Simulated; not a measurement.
LiBr (Fm-3m): refractive index against wavelength

The refractive index of LiBr (Fm-3m) below the direct gap (4.94 eV on the mesh) is read from one computed spectrum, n = √(Re ε).

The structure is cubic, space group Fm-3m (No. 225). Conventional cell: a = 5.501 Å, b = 5.501 Å, c = 5.501 Å, α = 90.00°, β = 90.00°, γ = 90.00°. Around Br on site b lie 6 Li at 2.75 Å. Li on site a is surrounded by 6 Br at 2.75 Å.

Method: PBE, independent particles, k-mesh 10×10×10 with interpolation inside its cells, Gaussian parameter 0.15 eV.

Launch of the response step: `dft run input.yaml --threads 4 --pin off --max-ram 8192MiB --backend cpu --events-out ev --progress --plain --runs-dir out`. The run took 3 s, on 4 threads of Arm Neoverse V2, on a shared host.

| wavelength (nm) | photon energy E (eV) | n |
| --- | --- | --- |
| 850 | 1.459 | 1.9557 |
| 700 | 1.771 | 1.9673 |
| 633 | 1.959 | ? |
| 532 | 2.331 | 1.9952 |
| 450 | 2.755 | 2.0237 |
| 405 | 3.061 | 2.0490 |
| 365 | 3.397 | 2.0826 |

In the single-oscillator model n² − 1 = E₀E_d/(E₀² − E²), so 1/(n² − 1) = E₀/E_d − E²/(E₀E_d) is linear in E².

Working, on the rows shown:

| x = E² (eV²) | y = 1/(n² − 1) |
| --- | --- |
| 2.12762 | 0.354012 |
| 3.13716 | 0.348399 |
| 5.43137 | 0.335478 |
| 7.59115 | 0.323064 |
| 9.37179 | 0.312656 |
| 11.5384 | 0.29965 |

Means: x̄ = 6.5329, ȳ = 0.32888. Σ(x − x̄)(y − ȳ) = -0.3828, Σ(x − x̄)² = 66.39. Slope = -0.3828 / 66.39 = -0.005766; intercept = ȳ − slope · x̄ = 0.36655. Turned back into n, the line misses the rows shown by at most 0.00097.

What does the fit predict for the withheld row, and how well does it do?

At x = 3.8364 the line gives y = 0.34443, that is 1.9757. The run gave 1.9756, so the interpolation is off by 1.0e-04, 0.1 % of the range in the table.

Refitted with all rows, the slope is -0.005768 and the intercept 0.36656. These give E₀ = √(intercept/−slope) = 7.97 eV and E_d = E₀/intercept = 21.7 eV; E₀ is 1.6 times the direct gap. The electronic limit at long wavelengths, without lattice vibrations, is n = √(1 + 1/intercept) = 1.931. Excitons are left out and so are local fields; PBE gaps are as a rule too small. Spin-orbit coupling is left out.
